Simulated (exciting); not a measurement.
Consider TlClO3, space group R3m.

```xyz
5
Lattice="3.0582 1.7656 2.9086 -3.0582 1.7656 2.9086 0.0000 -3.5313 2.9086" Properties=species:S:1:pos:R:3 pbc="T T T"
Tl    0.0000    0.0000    8.7201
Cl    0.0000    0.0000    4.4603
O    -1.2135    0.7006    5.0304
O     0.0000   -1.4013    5.0304
O     1.2135    0.7006    5.0304
```

Absorber: atom 3, with 1 Cl at 1.51 Å (terminal, site symmetry m). Method: exciting, all-electron LAPW+lo, LDA, exchange and screened direct term (singlet BSE), 3×3×3 shifted k points, 33 conduction bands, |G+q| up to 3 bohr⁻¹, full RPA screening with nempty = 62, Lorentzian half width 0.45 eV.

What does the O K spectrum look like, and is there a bound core exciton?

Bound core exciton? Yes on this mesh: the first bright state (over 5 % of the brightest) lies at -2.76 eV from the Kohn–Sham onset; weaker or dark states reach down to -2.88 eV. Maxima (height): -2.7 eV (1.00), 6.4 eV (0.27) and 11.7 eV (0.15).

Energy from the Kohn–Sham onset, core level to the lowest empty state found on the meshes used; Im ε in relative units:

```tsv
E (eV)	Im ε
-6.5	0.02
-6.0	0.03
-5.5	0.04
-5.0	0.05
-4.5	0.08
-4.0	0.14
-3.5	0.29
-3.0	0.76
-2.5	0.88
-2.0	0.77
-1.5	0.67
-1.0	0.47
-0.5	0.36
0.0	0.27
0.5	0.22
1.0	0.16
1.5	0.12
2.0	0.09
2.5	0.06
3.0	0.05
3.5	0.05
4.0	0.08
4.5	0.13
5.0	0.16
5.5	0.20
6.0	0.24
6.5	0.26
7.0	0.25
7.5	0.24
8.0	0.20
8.5	0.17
9.0	0.16
9.5	0.16
10.0	0.15
10.5	0.14
11.0	0.13
11.5	0.15
12.0	0.14
12.5	0.11
13.0	0.10
13.5	0.10
14.0	0.10
14.5	0.11
15.0	0.11
15.5	0.11
16.0	0.10
16.5	0.10
17.0	0.10
17.5	0.10
```

With 27 k points the binding energies are rough, and fine structure above the first lines is partly noise of the mesh. The kernel cutoff is low for a compact core orbital, so the effect of exchange is a lower bound. The zero comes from the shifted mesh, which comes near the band minimum without meeting it. The Kohn–Sham onset, 505 eV, is no photon energy: the scale needs a rigid shift. Bands and screening come from semilocal DFT, whose small gap overscreens. Vibrations and energy-dependent lifetimes are left out. The structure is a Materials Project entry, computed there, and may be a hypothetical form.

Measured cost of this study's runs, whether or not they are used above (exciting, LDA, LAPW, TlClO3, 5 atoms, k-mesh 3×3×3), on shared hosts:

| run | empty bands | hardware | wall time |
| --- | --- | --- | --- |
| SCF | – | 2 MPI ranks of Arm Neoverse V1 | 6.7 min |
| core-level BSE | 33 | 2 MPI ranks of Arm Neoverse V1 | 31 min |
| independent-particle core spectrum, from stored matrix elements | 33 | 2 threads of Arm Neoverse V1 | 3 s |
| core-level BSE without the direct term, from stored matrix elements | 33 | 2 threads of Arm Neoverse V1 | 9 s |
| SCF (altered settings) | – | 2 MPI ranks of Arm Neoverse V1 | 7.8 min |

Each time is that of one step. Some steps read the files of earlier runs, which need not all be listed here.

[Banner, clock and machine lines of the logs are left out without a mark of their own.]

[Logs are printed without paths, hosts, clocks, repeated set-up lines and the standing remarks that a program may print on its own settings, such as how far it seeks lower states.]

[Hosts, paths, dates, database ids (printed as entryN), source tags and the programs' standing remarks are cut or masked in the printed files.]
